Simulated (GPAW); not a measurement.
# Dielectric function and optical constants of CsSnI3

Wanted: where CsSnI3 starts to absorb, how strongly, and its refractive index. The cell comes from an older database entry, whose edges can differ from later determinations, mostly by under a per cent.

Program: GPAW 26.7.0. Level of theory: DFT, LDA, plane-wave PAW (GPAW data sets), scalar-relativistic, RPA, optical limit. Results are calculated unless marked as measured.

The database entry behind the starting cell lists a temperature of 500 K, so it need not match the best structure at ambient conditions.

**1. Set-up**

The structure is cubic, space group Pm-3m (No. 221). Conventional cell: a = 6.206 Å, b = 6.206 Å, c = 6.206 Å, α = 90.00°, β = 90.00°, γ = 90.00°. Nearest to Cs lie 12 I at 4.39 Å. I has 2 Sn at 3.10 Å and 4 Cs at 4.39 Å nearest. Sn has 6 I at 3.10 Å nearest. Farther neighbours and most contacts between anions are not listed.

As a file:

```cif
data_structure
_symmetry_space_group_name_H-M 'Pm-3m'
_symmetry_Int_Tables_number 221
_cell_length_a 6.2057
_cell_length_b 6.2057
_cell_length_c 6.2057
_cell_angle_alpha 90.000
_cell_angle_beta 90.000
_cell_angle_gamma 90.000
_cell_volume 238.99
loop_
_atom_site_label
_atom_site_type_symbol
_atom_site_symmetry_multiplicity
_atom_site_Wyckoff_symbol
_atom_site_fract_x
_atom_site_fract_y
_atom_site_fract_z
_atom_site_occupancy
Cs1 Cs 1 a 0.00000 0.00000 0.00000 1
I1 I 3 c 0.50000 0.50000 0.00000 1
Sn1 Sn 1 b 0.50000 0.50000 0.50000 1
```

**2. Ground state**

First the ground state: is it a metal or has it a gap?

This step: DFT, LDA, plane-wave PAW (GPAW data sets), scalar-relativistic, ground state (GPAW 26.7.0).

gs.py

```python
from ase import Atoms
from ase.dft.bandgap import bandgap
from gpaw import GPAW, PW, FermiDirac

atoms = Atoms(['Cs', 'I', 'I', 'I', 'Sn'],
              cell=[[6.205700000000, 0.000000000000, 0.000000000000],
                    [0.000000000000, 6.205700000000, 0.000000000000],
                    [0.000000000000, 0.000000000000, 6.205700000000]],
              scaled_positions=[[0.000000000000, 0.000000000000, 0.000000000000],
                                [0.500000000000, 0.500000000000, 0.000000000000],
                                [0.500000000000, 0.000000000000, 0.500000000000],
                                [0.000000000000, 0.500000000000, 0.500000000000],
                                [0.500000000000, 0.500000000000, 0.500000000000]],
              pbc=[True, True, True])
atoms.calc = GPAW(mode=PW(500), xc='LDA', kpts={'size': (4, 4, 4), 'gamma': True},
                  occupations=FermiDirac(0.05), maxiter=150, txt='gs.txt')
print('energy (eV)', atoms.get_potential_energy())
print('Fermi level (eV)', atoms.calc.get_fermi_level())
print('valence electrons', atoms.calc.get_number_of_electrons())
print('gap (eV)', bandgap(atoms.calc, output=None)[0])
print('direct gap (eV)', bandgap(atoms.calc, direct=True, output=None)[0])
atoms.calc.write('gs.gpw')
```

Started as:

```sh
OMP_NUM_THREADS=1 python gs.py
```

Numbers of over 12 decimals in the logs are rounded to 6 here.

What it wrote:

```text
__  _  _
 | _ |_)|_||  |
 |__||  | ||/\| - 26.7.0

Versions:
  Python: 3.12.14
  ASE:    3.29.0
  Numpy:  2.5.5
  Scipy:  1.18.1
  Libxc:  7.0.0

Input parameters:
  mode=PW(ecut=500.0),
  kpts=MonkhorstPack(size=(4, 4, 4), gamma=True),
  maxiter=150,
  occupations=Occupations(name='fermi-dirac', width=0.05, fixmagmom=False),
  xc=XC(name='LDA')

Diagonalizing LCAO Hamiltonian
Converting LCAO to pw mode
     .--------------.
    /|              |
   / |              |
  /  |              |
 *   |              |
 |   |              |
 | I |     Sn       |
 |   |              |
 |   .---I----------.
 |  /              /
 | /       I      /
 |/              /
 Cs-------------*

Atoms  # Å, Bohr magnetons
|   | symbol |        x |        y |        z |    initial magnetic moments |
| 0 |     Cs | 0.000000 | 0.000000 | 0.000000 | ( 0.0000,  0.0000,  0.0000) |
| 1 |      I | 3.102850 | 3.102850 | 0.000000 | ( 0.0000,  0.0000,  0.0000) |
| 2 |      I | 3.102850 | 0.000000 | 3.102850 | ( 0.0000,  0.0000,  0.0000) |
| 3 |      I | 0.000000 | 3.102850 | 3.102850 | ( 0.0000,  0.0000,  0.0000) |
| 4 |     Sn | 3.102850 | 3.102850 | 3.102850 | ( 0.0000,  0.0000,  0.0000) |

Unit cell  # Å
| periodic |        x |        y |        z |  lengths |    angles |
|      yes | 6.205700 | 0.000000 | 0.000000 | 6.205700 | 90.000000 |
|      yes | 0.000000 | 6.205700 | 0.000000 | 6.205700 | 90.000000 |
|      yes | 0.000000 | 0.000000 | 6.205700 | 6.205700 | 90.000000 |

Number of symmetries: 48
Symmetry operations  # r_c * U_cc + t_c -> r_c
|    | kind |            matrix            |
|  0 |  E   |  1, 0, 0,  0, 1, 0,  0, 0, 1 |
|  1 |  σ   |  1, 0, 0,  0, 1, 0,  0, 0,-1 |
|  2 |  σ   |  1, 0, 0,  0, 0, 1,  0, 1, 0 |
|  3 |  C4  |  1, 0, 0,  0, 0, 1,  0,-1, 0 |
|  4 |  C4  |  1, 0, 0,  0, 0,-1,  0, 1, 0 |
|  5 |  σ   |  1, 0, 0,  0, 0,-1,  0,-1, 0 |
|  6 |  σ   |  1, 0, 0,  0,-1, 0,  0, 0, 1 |
|  7 |  C2  |  1, 0, 0,  0,-1, 0,  0, 0,-1 |
|  8 |  σ   |  0, 1, 0,  1, 0, 0,  0, 0, 1 |
|  9 |  C2  |  0, 1, 0,  1, 0, 0,  0, 0,-1 |
| 10 |  C3  |  0, 1, 0,  0, 0, 1,  1, 0, 0 |
| 11 |  S6  |  0, 1, 0,  0, 0, 1, -1, 0, 0 |
| 12 |  S6  |  0, 1, 0,  0, 0,-1,  1, 0, 0 |
| 13 |  C3  |  0, 1, 0,  0, 0,-1, -1, 0, 0 |
| 14 |  C4  |  0, 1, 0, -1, 0, 0,  0, 0, 1 |
| 15 |  S4  |  0, 1, 0, -1, 0, 0,  0, 0,-1 |
| 16 |  C3  |  0, 0, 1,  1, 0, 0,  0, 1, 0 |
| 17 |  S6  |  0, 0, 1,  1, 0, 0,  0,-1, 0 |
| 18 |  σ   |  0, 0, 1,  0, 1, 0,  1, 0, 0 |
| 19 |  C4  |  0, 0, 1,  0, 1, 0, -1, 0, 0 |
| 20 |  C2  |  0, 0, 1,  0,-1, 0,  1, 0, 0 |
| 21 |  S4  |  0, 0, 1,  0,-1, 0, -1, 0, 0 |
| 22 |  S6  |  0, 0, 1, -1, 0, 0,  0, 1, 0 |
| 23 |  C3  |  0, 0, 1, -1, 0, 0,  0,-1, 0 |
| 24 |  S6  |  0, 0,-1,  1, 0, 0,  0, 1, 0 |
| 25 |  C3  |  0, 0,-1,  1, 0, 0,  0,-1, 0 |
| 26 |  C4  |  0, 0,-1,  0, 1, 0,  1, 0, 0 |
| 27 |  σ   |  0, 0,-1,  0, 1, 0, -1, 0, 0 |
| 28 |  S4  |  0, 0,-1,  0,-1, 0,  1, 0, 0 |
| 29 |  C2  |  0, 0,-1,  0,-1, 0, -1, 0, 0 |
| 30 |  C3  |  0, 0,-1, -1, 0, 0,  0, 1, 0 |
| 31 |  S6  |  0, 0,-1, -1, 0, 0,  0,-1, 0 |
| 32 |  C4  |  0,-1, 0,  1, 0, 0,  0, 0, 1 |
| 33 |  S4  |  0,-1, 0,  1, 0, 0,  0, 0,-1 |
| 34 |  S6  |  0,-1, 0,  0, 0, 1,  1, 0, 0 |
| 35 |  C3  |  0,-1, 0,  0, 0, 1, -1, 0, 0 |
| 36 |  C3  |  0,-1, 0,  0, 0,-1,  1, 0, 0 |
| 37 |  S6  |  0,-1, 0,  0, 0,-1, -1, 0, 0 |
| 38 |  σ   |  0,-1, 0, -1, 0, 0,  0, 0, 1 |
| 39 |  C2  |  0,-1, 0, -1, 0, 0,  0, 0,-1 |
| 40 |  σ   | -1, 0, 0,  0, 1, 0,  0, 0, 1 |
| 41 |  C2  | -1, 0, 0,  0, 1, 0,  0, 0,-1 |
| 42 |  C2  | -1, 0, 0,  0, 0, 1,  0, 1, 0 |
| 43 |  S4  | -1, 0, 0,  0, 0, 1,  0,-1, 0 |
| 44 |  S4  | -1, 0, 0,  0, 0,-1,  0, 1, 0 |
| 45 |  C2  | -1, 0, 0,  0, 0,-1,  0,-1, 0 |
| 46 |  C2  | -1, 0, 0,  0,-1, 0,  0, 0, 1 |
| 47 |  i   | -1, 0, 0,  0,-1, 0,  0, 0,-1 |

BZ-sampling:
  Number of BZ points: 64
  Number of IBZ points: 10

  Monkhorst-Pack size: [4, 4, 4]
  Monkhorst-Pack shift: [0.125, 0.125, 0.125]

K-points  # in reciprocal-cell coordinates
|   |                                coordinates |     weight |
| 0 | (  0.00000000,   0.00000000,   0.00000000) | 0.01562500 |
| 1 | (  0.25000000,   0.00000000,   0.00000000) | 0.09375000 |
| 2 | (  0.25000000,   0.25000000,   0.00000000) | 0.18750000 |
| 3 | (  0.25000000,   0.25000000,   0.25000000) | 0.12500000 |
| 4 | (  0.50000000,   0.00000000,   0.00000000) | 0.04687500 |
| 5 | (  0.50000000,   0.25000000,   0.00000000) | 0.18750000 |
| 6 | (  0.50000000,   0.25000000,   0.25000000) | 0.18750000 |
| 7 | (  0.50000000,   0.50000000,   0.00000000) | 0.04687500 |
| 8 | (  0.50000000,   0.50000000,   0.25000000) | 0.09375000 |
| 9 | (  0.50000000,   0.50000000,   0.50000000) | 0.01562500 |

Plane wave coefficients: 6090
Cutoff: 500.0 eV

Spin-components: 1 (collinear spins)
Bands:           26
Projectors:      26
Spin-degeneracy: 2
Datatype:        complex128

Parallelization:
  kpt:    1
  domain: 1
  band:   1

Density:
  Valence electrons: 44.0
  Components: 1
  Grid points: [35 35 35]
  Charge: 0.0  # |e|

Potential:
  Grid points: [35 35 35]

species:
  Cs:
    name:    Caesium
    id:
    Z:       55.0
    valence: 9
    core:    46
    charge:  0.0  # [|e|]
    compensation charges:
      type: gauss
      rc: 0.33  # [Å]
      lmax: 2
    cutoffs:
      filter: 2.06  # [Å]
      core: 2.51  # [Å]
    projectors
    | kind |    occ | energy [eV] | rcut [Å] |
    |   5s |  2.000 |     -26.872 |    1.164 |
    |   6s |  1.000 |      -2.224 |    1.164 |
    |   5p |  6.000 |     -13.611 |    1.058 |
    |    p |        |      13.601 |    1.058 |
    |    d |        |       0.000 |    1.058 |

    Using partial waves for Cs as LCAO basis

  I:
    name:    Iodine
    id:
    Z:       53.0
    valence: 7
    core:    46
    charge:  0.0  # [|e|]
    compensation charges:
      type: gauss
      rc: 0.37  # [Å]
      lmax: 2
    cutoffs:
      filter: 2.06  # [Å]
      core: 2.90  # [Å]
    projectors
    | kind |    occ | energy [eV] | rcut [Å] |
    |   5s |  2.000 |     -17.626 |    1.164 |
    |   5p |  5.000 |      -7.241 |    1.164 |
    |    s |        |       9.585 |    1.164 |
    |    p |        |      19.970 |    1.164 |
    |    d |        |       0.000 |    1.164 |

    Using partial waves for I as LCAO basis

  Sn:
    name:    Tin
    id:
    Z:       50.0
    valence: 14
    core:    36
    charge:  0.0  # [|e|]
    compensation charges:
      type: gauss
      rc: 0.38  # [Å]
      lmax: 2
    cutoffs:
      filter: 2.23  # [Å]
      core: 2.35  # [Å]
    projectors
    | kind |    occ | energy [eV] | rcut [Å] |
    |   5s |  2.000 |     -10.799 |    1.201 |
    |   5p |  2.000 |      -3.869 |    1.270 |
    |   4d | 10.000 |     -25.910 |    1.185 |
    |    s |        |      16.413 |    1.201 |
    |    p |        |      23.342 |    1.270 |
    |    d |        |       1.302 |    1.185 |

    Using partial waves for Sn as LCAO basis

Reference energy: -959650.307763  # eV

eigensolver:
  PPCG
  Converge bands: occupied
  niter=2

density mixing:
  MSR1-Mixer
  Pratt-step length: 0.05
  Maximum mixing coefficient: 0.75
  Old densities: 10
  SVD Regularization: 0.005
  Good broyden scale: 1.0
  Trust region scale: 1.0
  Backstep threshold: 4.0
  History deletion threshold: 6.0
  Fourier metric: weight=20.0, sigma=0.015

occupation numbers:
  Fermi-Dirac:
    width: 0.0500  # eV

poisson solver:
  ecut: 4000.0  # eV

xc functional:
  name: None

convergence criteria:
- Maximum [total energy] change in last 3 cyles: 0.0005 eV / valence electron
- Maximum integral of absolute [dens]ity change: 0.0001 electrons / valence electron
- Maximum integral of absolute [eigenst]ate change: 4e-08 eV^2 / valence electron
maximum number of iterations: 150

SCF iterations
|iter     |      energy | eigst |  dens |
|iter:   1||  -16.424918 | -0.33 |       |
|iter:   2||  -16.374245 | -2.31 | -1.39 |
|iter:   3||  -16.113587 | -2.16 | -1.43 |
|iter:   4||  -16.106841 | -3.61 | -2.05 |
|iter:   5||  -16.106578c| -4.62 | -2.44 |
|iter:   6||  -16.106602c| -5.52 | -3.07 |
|iter:   7||  -16.106604c| -6.78 | -3.72 |
|iter:   8||  -16.106604c| -7.70c| -4.33c|

Converged in 8 steps
SCF loop duration: 25.227 s (3.153 s/step)
Energy contributions relative to reference atoms: (reference = -959650.307763)

Energy contributions:
  Kinetic:          16.449427
  Coulomb:         -17.666737
  Zero:             -0.070954
  External:          0.000000
  Xc:              -14.817689
  Entropy:          -0.001301
  Spinorbit:         0.000000
  ----------------------------
  Free energy:     -16.107254
  Extrapolated:    -16.106604

dipole moment: (-65.483309, -65.483309, -65.483309)  # |e|*Ang

Fermi level: 3.191
Eigenvalues  # (at kpt = [0.000, 0.000, 0.000])
| band index |      eig [eV] | occ [0-2] |
|          0 |       -19.106 |     2.000 |
|        ... |               |           |
|         14 |        -1.583 |     2.000 |
|         15 |        -1.583 |     2.000 |
|         16 |         0.853 |     2.000 |
|         17 |         0.853 |     2.000 |
|         18 |         0.853 |     2.000 |
|         19 |         1.007 |     2.000 |
|         20 |         1.007 |     2.000 |
|         21 |         1.007 |     2.000 |
|         22 |         5.042 |     0.000 |
|         23 |         7.750 |     0.000 |
|         24 |         7.750 |     0.000 |
|         25 |         7.750 |     0.000 |

Gap: 0.269 eV
Transition (v -> c):
  (s=0, k=9, n=21, [0.50, 0.50, 0.50]) -> (s=0, k=9, n=22, [0.50, 0.50, 0.50])
No difference between direct/indirect transitions

--- standard output ---
energy (eV) -16.106604
Fermi level (eV) 3.190974
valence electrons 44.0
gap (eV) 0.269403
direct gap (eV) 0.269403
```

Run time: 27 s. Hardware: 1 thread of Arm Neoverse V1, shared host; peak memory 0.25 GiB.

Numbers from this step:

- energy: -16.11 eV
- Fermi energy: 3.191 eV
- gap on the k-mesh: 0.2694 eV
- direct gap on the mesh: 0.2694 eV
- electrons: 44

There is a gap, 0.27 eV on this mesh (points off the mesh can give less), so no carriers' term is needed.

**3. Bands for the response**

At the fixed density, many empty bands are solved on the mesh of the response, since the spectrum sums over them.

This step: DFT, LDA, plane-wave PAW (GPAW data sets), scalar-relativistic, bands at fixed density (GPAW 26.7.0).

nscf.py

```python
from ase.dft.bandgap import bandgap
from gpaw import GPAW, FermiDirac

calc = GPAW('gs.gpw').fixed_density(kpts={'size': (6, 6, 6), 'gamma': True}, nbands=103, convergence={'bands': 97},
                                    occupations=FermiDirac(0.001), txt='nscf.txt')
print('gap (eV)', bandgap(calc, output=None)[0])
print('direct gap (eV)', bandgap(calc, direct=True, output=None)[0])
print('top band over the Fermi level (eV)', min(calc.get_eigenvalues(kpt=k)[96] for k in range(len(calc.get_ibz_k_points()))) - calc.get_fermi_level())
calc.write('full.gpw', mode='all')
```

Started as:

```sh
OMP_NUM_THREADS=1 python nscf.py
```

What it wrote:

```text
Diagonalizing LCAO Hamiltonian
Converting LCAO to pw mode
convergence criteria:
- Maximum integral of absolute [eigenst]ate change: 4e-08 eV^2 / valence electron
maximum number of iterations: 150

SCF iterations
|iter     |      energy | eigst |  dens |
|iter:   1||             | +3.71 |       |
|iter:   2||             | +2.44 |       |
|iter:   3||             | +1.54 |       |
|iter:   4||             | +0.62 |       |
|iter:   5||             | -0.10 |       |
|iter:   6||             | -0.59 |       |
|iter:   7||             | -1.00 |       |
|iter:   8||             | -1.30 |       |
|iter:   9||             | -1.59 |       |
|iter:  10||             | -1.84 |       |
[... 27 further cycles ...]
|iter:  38||             | -6.63 |       |
|iter:  39||             | -6.72 |       |
|iter:  40||             | -6.81 |       |
|iter:  41||             | -6.92 |       |
|iter:  42||             | -7.01 |       |
|iter:  43||             | -7.11 |       |
|iter:  44||             | -7.18 |       |
|iter:  45||             | -7.26 |       |
|iter:  46||             | -7.33 |       |
|iter:  47||             | -7.43c|       |
SCF steps: 47
  __  _  _
 | _ |_)|_||  |
 |__||  | ||/\| - 26.7.0

Versions:
  Python: 3.12.14
  ASE:    3.29.0
  Numpy:  2.5.5
  Scipy:  1.18.1
  Libxc:  7.0.0

Input parameters:
  mode=PW(ecut=500.0),
  convergence={'bands': 97},
  gpts=array([35, 35, 35]),
  kpts=MonkhorstPack(size=(6, 6, 6), gamma=True),
  maxiter=150,
  nbands=103,
  occupations=Occupations(name='fermi-dirac', width=0.001, fixmagmom=False),
  parallel={},
  xc=XC(name='LDA')

--- standard output ---
gap (eV) 0.269403
direct gap (eV) 0.269403
top band over the Fermi level (eV) 22.750615
```

Elapsed: 17 min, on 1 thread; peak memory 0.48 GiB.

(Continued in part 2 of 2.)

[Machine, clock and banner lines and Python warnings are left out of the logs.]

[Logs are printed without paths, hosts, clocks, repeated set-up lines and the standing remarks that a program may print on its own settings, such as how far it seeks lower states.]

[Hosts, paths, dates, database ids (printed as entryN), source tags and the programs' standing remarks are cut or masked in the printed files.]
